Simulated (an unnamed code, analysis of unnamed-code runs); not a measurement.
## V_Si-N_Si in Si (Fd-3m), charge 0

One charge state (0) of a complex in Si (Fd-3m), run in a cell of 216 host atoms with 1 site emptied and 1 N put on a site of the host.

Program: the unnamed code. Level of theory: plane-wave PAW DFT, r2SCAN; relaxation and single points of a defect supercell. Results are calculated unless marked as measured.

### 1. The starting structure

The cell holds 215 atoms: 214 Si and 1 N. Cell: a = 16.333 Å, b = 16.333 Å, c = 16.333 Å, α = 90.0°, β = 90.0°, γ = 90.0°. It derives from Si (space group Fd-3m). Nearest the centre at fractional (0.375, 0.375, 0.375): N105 at 1.18 Å, Si16 at 2.97 Å, Si78 at 2.97 Å, Si31 at 2.97 Å, Si106 at 2.97 Å, Si108 at 2.97 Å, Si107 at 2.97 Å, Si35 at 4.03 Å.

Known beforehand: the electronic dielectric constant, 13.32, and the static one, 13.32, computed on the host (DFPT, PBEsol, on the r2SCAN cell), and a cell off the functional's own equilibrium shifts the ionic part.

The cell's shortest repeat is 16.3 Å.

The total moment is held at 1 μB.

### 2. Geometry, r2SCAN

Each atom starts 0.05 Å or so off its site in a random direction: a symmetric start keeps its symmetry, and would miss off-centre moves and Jahn–Teller distortions. Forces are taken at the zone centre alone. The electron count is odd, so at least one spin is unpaired; this run locks the moment at 1 μB.

q0_M1.relax_smeared/input.yaml

```yaml
crystal:
  lattice:
    - [5.44424623, 0.0, 0.0]
    - [0.0, 5.44424623, 0.0]
    - [0.0, 0.0, 5.44424623]
  atoms:
    - { symbol: Si, position: [0.0, 0.0, 0.0] }
    - { symbol: Si, position: [0.0, 0.5, 0.5] }
    - { symbol: Si, position: [0.5, 0.0, 0.5] }
    - { symbol: Si, position: [0.5, 0.5, 0.0] }
    - { symbol: Si, position: [0.25, 0.25, 0.25] }
    - { symbol: Si, position: [0.25, 0.75, 0.75] }
    - { symbol: Si, position: [0.75, 0.25, 0.75] }
    - { symbol: Si, position: [0.75, 0.75, 0.25] }
  supercell: [3, 3, 3]
  defects: [{ vacancy: 108 }, { substitution: { at: 104, symbol: "N" } }]
basis:
  ecutwfc: 500
  xc_grid: 2
hamiltonian:
  xc: r2scan
kpoints:
  mp_grid: { grid: [1, 1, 1] }
magnetization:
  spin_polarized: true
  initial_magnetization: 1
  spin_locking: { lock_magnetization: hard }
scf:
  occupations: { method: fermi_dirac, width: 0.01 }
  max_iter: 60
output:
  forces: true
  charged_corrections:
    epsilon: 13.32
    static_epsilon: 13.32
    defect_position: [0.375, 0.375, 0.375]
relax:
  f_tol: 0.01
  max_steps: 80
  random_displacement: { amplitude: 0.05, seed: 4210 }
checkpoint:
  write: "../q0_M1.relax_smeared.run"
  compress: false
  write_wavefunctions: true
  write_every: 100000
```

The run is started by

```
$ dft run input.yaml --threads 12 --pin off --max-ram 56524MiB --backend cuda --events-out ev --progress --plain --runs-dir out
```

Numbers of over 12 decimals in the logs are rounded to 6 here.

Output:

```text
[... repeated set-up lines and file paths are left out, and long positions are rounded to six places ...]
Warning: This run holds its total moment fixed (magnetization.spin_locking.lock_magnetization: hard) and mixes its density by anderson or broyden (scf.mixing.algorithm, typed or taken by auto). [...]
Engine: dft, aarch64-unknown-linux-gnu
Pseudopotentials: kind: paw
Pseudopotential: Si, paw, valence charge 4, recommended cutoff 500 eV (meta_gga), Si.paw
Pseudopotential: N, paw, valence charge 5, recommended cutoff 500 eV (meta_gga), N.paw
Functional definition: r2SCAN
  parameter k0 = 0.174
  parameter k1 = 0.065
  parameter a1 = 4.9479
  exchange = r2scan_x(k0 = k0, k1 = k1, a1 = a1)
  correlation = r2scan_c
[...]
Crystal: 215 atoms, lattice volume = 4356.894 Å³
Basis set: ecut = 500 eV, 110699 PW (Γ), exchange–correlation on 240×240×240 points (8 copies of the dense FFT grid, shifted against one another)
Bands: 646, of which v1, the nominal top of the filled ones, is band 431 counted from 1 (430 counted from 0)
Symmetry: 1 space group operations
k-points: 1
Non-local potential: Si, projectors of the file, l = 0: 2, l = 1: 2, l = 2: 2
Non-local potential: N, projectors of the file, l = 0: 2, l = 1: 2, l = 2: 1
PAW form: soft (Blöchl's): semilocal exchange-correlation on the pseudo side does not see the compensation charge
PAW frozen core: Si, regenerated for the run's functional (the file was generated under x = pbe(κ = 0.804, μ = 0.219515), c = pbe(β = 0.066725))
PAW frozen core: N, regenerated for the run's functional (the file was generated under x = pbe(κ = 0.804, μ = 0.219515), c = pbe(β = 0.066725))
PAW one-centre angular grid: Si, 302 points (default); XC on 160 Gauss nodes
PAW one-centre angular grid: N, 302 points (default); XC on 160 Gauss nodes
Initial density: superposition of atomic densities (chi_scale 0.1, normalization cell, long waves kept (reshape's long-wave potential 0.34 eV rms))
Starting moments: Σ|m| = 1 μB on 215 of 215 sites
Initial wavefunctions: pseudopotential atomic-orbital guess
[...]
Functional: x = r2scan, c = r2scan; τ floored in thin density (d = 2e-4 eV/Å³)
SCF iter   1: F=—  HF=-137136.021560 eV  |F-HF|=—  |Δ(HF+E_count)|=         —  Δρ=2.49e-2 (↑2.49e-2 ↓2.49e-2)  dr2=1.76e2  dr2_τ=6.89e-1  dr2_m=4.45e-4  M=1.000 μB ∫|m|=1.000 μB  β_m=1.20  ethr=3.10e-3  ⟨swp⟩=6.0  Hψ=6032  notcnv=0  defer=289
preconditioner: auto → Kerker (q_TF=auto, 2.082 Å⁻¹)  [metal: Δε(μ)=0.011 eV  Ē_g=8.465 eV  σ=0.010 eV  W_gap=0.26  n_scr=690 (ndim 8)  ℏωp=16.5 eV  f_vac=0.000  D(μ)=115.86/eV (n_scr^D=750)]
spin=Collinear: Kerker preconditioning applied to the charge; magnetization (m = ρ↑ − ρ↓) channel mixes plain (no charge-response kernel on spin).
SCF iter   2: F=—  HF=-137131.270435 eV  |F-HF|=—  |Δ(HF+E_count)|=    4.75e0  Δρ=1.82e-2 (↑1.82e-2 ↓1.82e-2)  dr2=6.57e1  dr2_τ=4.03e-1  dr2_m=2.79e-4  M=1.000 μB ∫|m|=1.046 μB  β_m=1.20  ethr=3.10e-3  ⟨swp⟩=3.0  Hψ=2404  notcnv=0  defer=400  κ⁻¹=1.0e0(r=1)
[...]
SCF iter   6: F=—  HF=-137132.093940 eV  |F-HF|=—  |Δ(HF+E_count)|=   3.72e-2  Δρ=1.49e-3 (↑1.35e-3 ↓1.49e-3)  dr2=9.85e-1  dr2_τ=1.36e-3  dr2_m=2.66e-3  M=1.000 μB ∫|m|=1.613 μB  β_m=1.20  ethr=2.76e-4  ⟨swp⟩=3.5  Hψ=1913  notcnv=0  defer=404  κ⁻¹=2.0e-4(r=5)
[...]
SCF 1 converged in 17 iterations: F = -137132.143103 eV  dr2 = 2.70e-7
[...]
relax step   2: F+E_penalty+E_count = -137137.02256999 eV  Δ(F+E_penalty+E_count) = -4.879e0 eV  max|allowed force component| = 1.558e0 eV/Å  Δτ_max = 0.1965 Å  (7 SCF iters, dr2 threshold 1.00e-4 eV, accepted)
[... the SCF cycles and remarks between the steps are left out from here to the last step ...]
relax step   5: F+E_penalty+E_count = -137139.07317952 eV  Δ(F+E_penalty+E_count) = -9.013e-2 eV  max|allowed force component| = 9.133e-2 eV/Å  Δτ_max = 0.2000 Å  (8 SCF iters, dr2 threshold 9.49e-6 eV, accepted)
relax step   8: F+E_penalty+E_count = -137139.09494368 eV  Δ(F+E_penalty+E_count) = +9.455e-4 eV  max|allowed force component| = 1.937e-1 eV/Å  Δτ_max = 0.1646 Å  (8 SCF iters, dr2 threshold 4.14e-6 eV, rejected (line search))
relax step  11: F+E_penalty+E_count = -137139.13025114 eV  Δ(F+E_penalty+E_count) = -8.422e-3 eV  max|allowed force component| = 3.616e-2 eV/Å  Δτ_max = 0.0784 Å  (6 SCF iters, dr2 threshold 2.19e-5 eV, accepted)
[...]
SCF 13 converged in 8 iterations: F = -137139.130254 eV  dr2 = 4.80e-8
[...]
relax step  14: F+E_penalty+E_count = -137139.13025065 eV  Δ(F+E_penalty+E_count) = +2.906e-6 eV  max|allowed force component| = 3.572e-2 eV/Å  Δτ_max = 0.0199 Å  (8 SCF iters, rejected (line search))
[...]
SCF 16 converged in 2 iterations: F = -137139.131264 eV  dr2 = 4.23e-8
[...]
- { symbol: Si, position: [0.916650, 0.250895, 0.416525] }
    - { symbol: Si, position: [0.667212, 0.000869, 0.667446] }
    - { symbol: Si, position: [0.666147, 0.167707, 0.833939] }
    - { symbol: Si, position: [0.833221, 0.000452, 0.833463] }
    - { symbol: Si, position: [0.833702, 0.167705, 0.666381] }
    - { symbol: Si, position: [0.750279, 0.084671, 0.750519] }
    - { symbol: Si, position: [0.748353, 0.251212, 0.918359] }
    - { symbol: Si, position: [0.916252, 0.083986, 0.916492] }
    - { symbol: Si, position: [0.918125, 0.251211, 0.748583] }
    - { symbol: Si, position: [0.663367, 0.333813, 0.003655] }
    - { symbol: Si, position: [0.660068, 0.499220, 0.173413] }
    - { symbol: Si, position: [0.832102, 0.333933, 0.167572] }
    - { symbol: Si, position: [0.832151, 0.499702, 0.002391] }
    - { symbol: Si, position: [0.746136, 0.417327, 0.087344] }
    - { symbol: Si, position: [0.748142, 0.582812, 0.251666] }
    - { symbol: Si, position: [0.916434, 0.416856, 0.250471] }
    - { symbol: Si, position: [0.916777, 0.583007, 0.084539] }
    - { symbol: Si, position: [0.663796, 0.334840, 0.335295] }
    - { symbol: Si, position: [0.667490, 0.501741, 0.501736] }
    - { symbol: Si, position: [0.833345, 0.334086, 0.500158] }
    - { symbol: Si, position: [0.832986, 0.500034, 0.334082] }
    - { symbol: Si, position: [0.749172, 0.417457, 0.417653] }
    - { symbol: Si, position: [0.751311, 0.584485, 0.584558] }
    - { symbol: Si, position: [0.917431, 0.417183, 0.583179] }
    - { symbol: Si, position: [0.917160, 0.583270, 0.416902] }
    - { symbol: Si, position: [0.667678, 0.334066, 0.667911] }
    - { symbol: Si, position: [0.667259, 0.500343, 0.834699] }
    - { symbol: Si, position: [0.834072, 0.333552, 0.834303] }
    - { symbol: Si, position: [0.834469, 0.500347, 0.667505] }
    - { symbol: Si, position: [0.751060, 0.417310, 0.751294] }
    - { symbol: Si, position: [0.750312, 0.583623, 0.918203] }
    - { symbol: Si, position: [0.917315, 0.417067, 0.917559] }
    - { symbol: Si, position: [0.917972, 0.583630, 0.750561] }
    - { symbol: Si, position: [0.666326, 0.666394, 0.001812] }
    - { symbol: Si, position: [0.665858, 0.833447, 0.167587] }
    - { symbol: Si, position: [0.832396, 0.665803, 0.167708] }
    - { symbol: Si, position: [0.832952, 0.833387, 0.000500] }
    - { symbol: Si, position: [0.749723, 0.750125, 0.084478] }
    - { symbol: Si, position: [0.748270, 0.917746, 0.250887] }
    - { symbol: Si, position: [0.917073, 0.748279, 0.250769] }
[...]
- { symbol: Si, position: [0.749588, 0.750071, 0.417650] }
    - { symbol: Si, position: [0.751443, 0.918226, 0.583951] }
    - { symbol: Si, position: [0.918034, 0.750350, 0.583573] }
    - { symbol: Si, position: [0.917190, 0.916723, 0.416680] }
    - { symbol: Si, position: [0.667525, 0.667898, 0.667762] }
    - { symbol: Si, position: [0.666744, 0.833723, 0.834463] }
    - { symbol: Si, position: [0.833925, 0.666697, 0.834167] }
    - { symbol: Si, position: [0.834227, 0.833728, 0.666991] }
    - { symbol: Si, position: [0.750843, 0.750740, 0.751083] }
    - { symbol: Si, position: [0.749828, 0.917365, 0.917425] }
    - { symbol: Si, position: [0.916930, 0.750263, 0.917172] }
    - { symbol: Si, position: [0.917188, 0.917368, 0.750076] }
```

Elapsed: 49 s, on 1 × NVIDIA GB200 with 12 threads of Arm Neoverse V2, shared host; peak memory 6.1 GiB.

Step by step:

```
step  energy less that of the first step (eV)  largest force component (eV/Å)
   1                                   0.0000                          2.0976
   3                                  -6.5014                          0.6059
   5                                  -6.9301                          0.0913
   7                                  -6.9528                          0.0894
   9                                  -6.9720                          0.0920
  11                                  -6.9871                          0.0362
  13                                  -6.9872                          0.0360
  15                                  -6.9882                          0.0049
```

The atoms that moved most (Å, from the sites as typed, ahead of the random displacement, the mean shift of all atoms taken out):

```
 atom      dx      dy      dz  length
 N105  -0.331  -0.334  -0.331   0.575
Si108  -0.249   0.004   0.324   0.408
Si106   0.323   0.005  -0.248   0.408
 Si16   0.145   0.133  -0.355   0.406
 Si78  -0.354   0.133   0.145   0.406
 Si31   0.144  -0.348   0.144   0.403
 Si39   0.195   0.025  -0.193   0.275
Si103  -0.192   0.025   0.195   0.275
```

The largest force component ends at 0.0049 eV/Å, within the tolerance of 0.01 eV/Å. The energy fell by 6.99 eV, counted from the randomly displaced start.

The atoms nearest to the centre after the run:

```
 atom  distance (Å)
 N105         1.749
 Si31         2.703
 Si78         2.704
 Si16         2.707
Si108         2.746
Si106         2.751
Si107         3.020
Si103         3.769
 Si39         3.774
 Si99         3.818
 Si35         3.823
```

Among the atoms that came to bonding distance: Si16–N105 1.84 Å (from 2.36); Si31–N105 1.84 Å (from 2.36); Si78–N105 1.84 Å (from 2.36).

### 3. Levels and charges at this geometry

This run also reports how far each state near the gap is spread, and the spin density at the nuclei.

q0_M1.point/input.yaml

```yaml
crystal:
  checkpoint: "../q0_M1.relax_smeared.run"
  host: checkpoint
basis:
  ecutwfc: 500
  xc_grid: 2
hamiltonian:
  xc: r2scan
kpoints:
  mp_grid: { grid: [1, 1, 1] }
magnetization:
  spin_polarized: true
  initial_magnetization: 1
  spin_locking: { lock_magnetization: hard }
scf:
  occupations: { method: fermi_dirac, width: 0.01 }
  max_iter: 60
output:
  forces: true
  eigenvalues: true
  charged_corrections:
    epsilon: 13.32
    static_epsilon: 13.32
    defect_position: [0.375, 0.375, 0.375]
  eigenstates: { localisation: true }
  populations: true
  efg: {}
checkpoint:
  read: "../q0_M1.relax_smeared.run"
  write: "../q0_M1.point.run"
  compress: false
  write_wavefunctions: false
  write_every: 100000
```

Output:

```text
[...]
crystal.checkpoint: the structure is that of <dir>, a `relax` run, at its step 15: its result, under r2scan at a charge of 0 e; 215 atoms read, 0 with a starting moment; crystal.structure_sha256 for t [...]
[...]
Crystal: 215 atoms, lattice volume = 4356.894 Å³
Basis set: ecut = 500 eV, 110699 PW (Γ), exchange–correlation on 240×240×240 points (8 copies of the dense FFT grid, shifted against one another)
Bands: 646, of which v1, the nominal top of the filled ones, is band 431 counted from 1 (430 counted from 0)
[...]
k-points: 1
[...]
SCF iter   1: F=—  HF=-137139.131264 eV  |F-HF|=—  |Δ(HF+E_count)|=         —  Δρ=5.04e-7 (↑4.99e-7 ↓5.04e-7)  dr2=4.22e-8  dr2_τ=7.40e-11  dr2_m=4.20e-11  M=1.000 μB ∫|m|=1.326 μB  β_m=1.20  ethr=1.5 [...]
[...]
spin=Collinear: Resta preconditioning applied to the charge; magnetization (m = ρ↑ − ρ↓) channel mixes plain (no charge-response kernel on spin).
[...]
SCF 1 converged in 2 iterations: F = -137139.131264 eV  dr2 = 2.53e-8
[...]
SCF converged after 2 iterations
[...]
spilling = 0.009930 (of n_electrons = 861.000000)
[...]
```

The job ended after 23 s (1 × NVIDIA GB200 with 12 threads; peak memory 3.9 GiB; 3.7 min of CPU time).

States next to the filling edge at the first k-point, on the run's own zero (eigenstates.tsv). The participation number counts the atoms that a state is spread over, of 215; bands count from 0.

```
spin  band  energy (eV)  occupation  participation  largest share on  share
down   424        5.446        1.00          140.1              N105   0.03
down   425        5.459        1.00          151.3             Si132   0.01
down   426        5.500        1.00          126.4              Si85   0.02
down   427        5.942        1.00          189.9             Si106   0.01
down   428        5.955        1.00          194.3             Si107   0.01
down   429        6.039        1.00          210.1              N105   0.01
down   430        6.734        0.00           14.7             Si106   0.17
down   431        6.773        0.00           37.8             Si107   0.14
down   432        6.906        0.00          129.1             Si107   0.04
down   433        6.920        0.00          112.1             Si107   0.05
down   434        6.934        0.00          165.5              Si53   0.01
  up   425        5.455        1.00          151.2             Si132   0.01
  up   426        5.495        1.00          126.2              Si85   0.02
  up   427        5.848        1.00           49.2             Si107   0.12
  up   428        5.938        1.00          188.8             Si106   0.01
  up   429        6.035        1.00          209.9              N105   0.01
  up   430        6.163        1.00           25.9             Si107   0.17
  up   431        6.707        0.00           14.1             Si108   0.17
  up   432        6.850        0.00          110.1              Si31   0.03
  up   433        6.910        0.00          174.5              Si31   0.01
  up   434        6.932        0.00          165.6              Si53   0.01
  up   435        6.944        0.00          148.5             Si143   0.01
```

Under r2SCAN at the zone centre alone, the highest filled state is spin up, spread over 26 of 215 atoms, and the lowest empty one, 0.54 eV above it, is spin up, spread over 14 of 215 atoms.

The largest moments in the atoms' spheres: Si107 0.21, Si92 0.02, Si153 0.02, Si184 0.02, Si106 0.02, Si108 0.01 μB.

Contact couplings A = (2/3) μ0 ge μB gN μN ρs / (2S h), for each element's most abundant magnetic isotope:

```
 atom  isotope  distance from the centre (Å)  contact spin density (e/Å³)  A (MHz)
Si107     29Si                          3.02                         2.67   -352.2
Si106     29Si                          2.75                        0.423    -55.7
Si108     29Si                          2.75                        0.416    -54.8
Si153     29Si                          6.18                        0.255    -33.6
 Si92     29Si                          6.19                        0.255    -33.6
Si184     29Si                          6.80                        0.231    -30.5
Si102     29Si                          3.95                        0.186    -24.6
 Si40     29Si                          3.96                        0.186    -24.5
Si156     29Si                          7.78                        0.106    -14.0
 Si93     29Si                          7.78                        0.106    -14.0
```

From the caveats of place-levels on the r2SCAN run of this state at the zone centre alone, each cut to its opening words:

- charge 0 (1 μB): its only k-point is the zone centre, where a defect's energies can be off by tenths of an eV or more
- charge 0 (1 μB): its displacements don't fall off away from the defect: farther atoms stand 0.02 Å off the host's places
- charge 0 (1 μB): flagged: stability check not made

### 4. Results

```
charge                                                                 : 0
total moment                                                           : 1.00 μB, locked in the input
energy gained in the first finished relaxation of this state as set up : 6.99 eV, from the randomly displaced start
largest displacement from the ideal sites                              : 0.58 Å
atoms nearest to the centre                                            : N 1.75, Si 2.70, Si 2.70, Si 2.71, Si 2.75, Si 2.75 Å
highest filled state at the first k-point                              : spin up, spread over 26 of 215 atoms
lowest empty state at the first k-point                                : 0.54 eV above it, spin up, spread over 14 of 215 atoms
largest contact hyperfine coupling                                     : -352 MHz (29Si, Si107)
```

At charge 0 the cell relaxes by 6.99 eV from its start (a figure that depends in part on that start) in its first finished relaxation; after the last one (r2SCAN) atoms stand up to 0.58 Å from the ideal sites; at the first k-point the highest filled state is spread over 26 of 215 atoms and the lowest empty one lies 0.54 eV above it. place-levels (r2SCAN) holds charge 0 at 1 μB, and puts (0/−1) at 0.61 eV above the valence top, with a gap of 0.77 eV. The energy fell by 6.988 eV from the randomly displaced start; against the sites as typed, N105 ends farthest off, by 0.58 Å, once the mean shift is taken out. Keep in mind: r2SCAN makes the gap too small and tends to spread out bound carriers.

[Logs are printed without paths, hosts, clocks, repeated set-up lines and the standing remarks that a program may print on its own settings, such as how far it seeks lower states.]

[Hosts, paths, dates, database ids (printed as entryN), source tags and the programs' standing remarks are cut or masked in the printed files.]

[A defect's name tells the site on which it was built; relaxed atoms can leave that site.]

[For some hosts the program warned that the k-mesh of the response run may be too coarse for force constants and the static dielectric constant; such warnings are not shown here.]
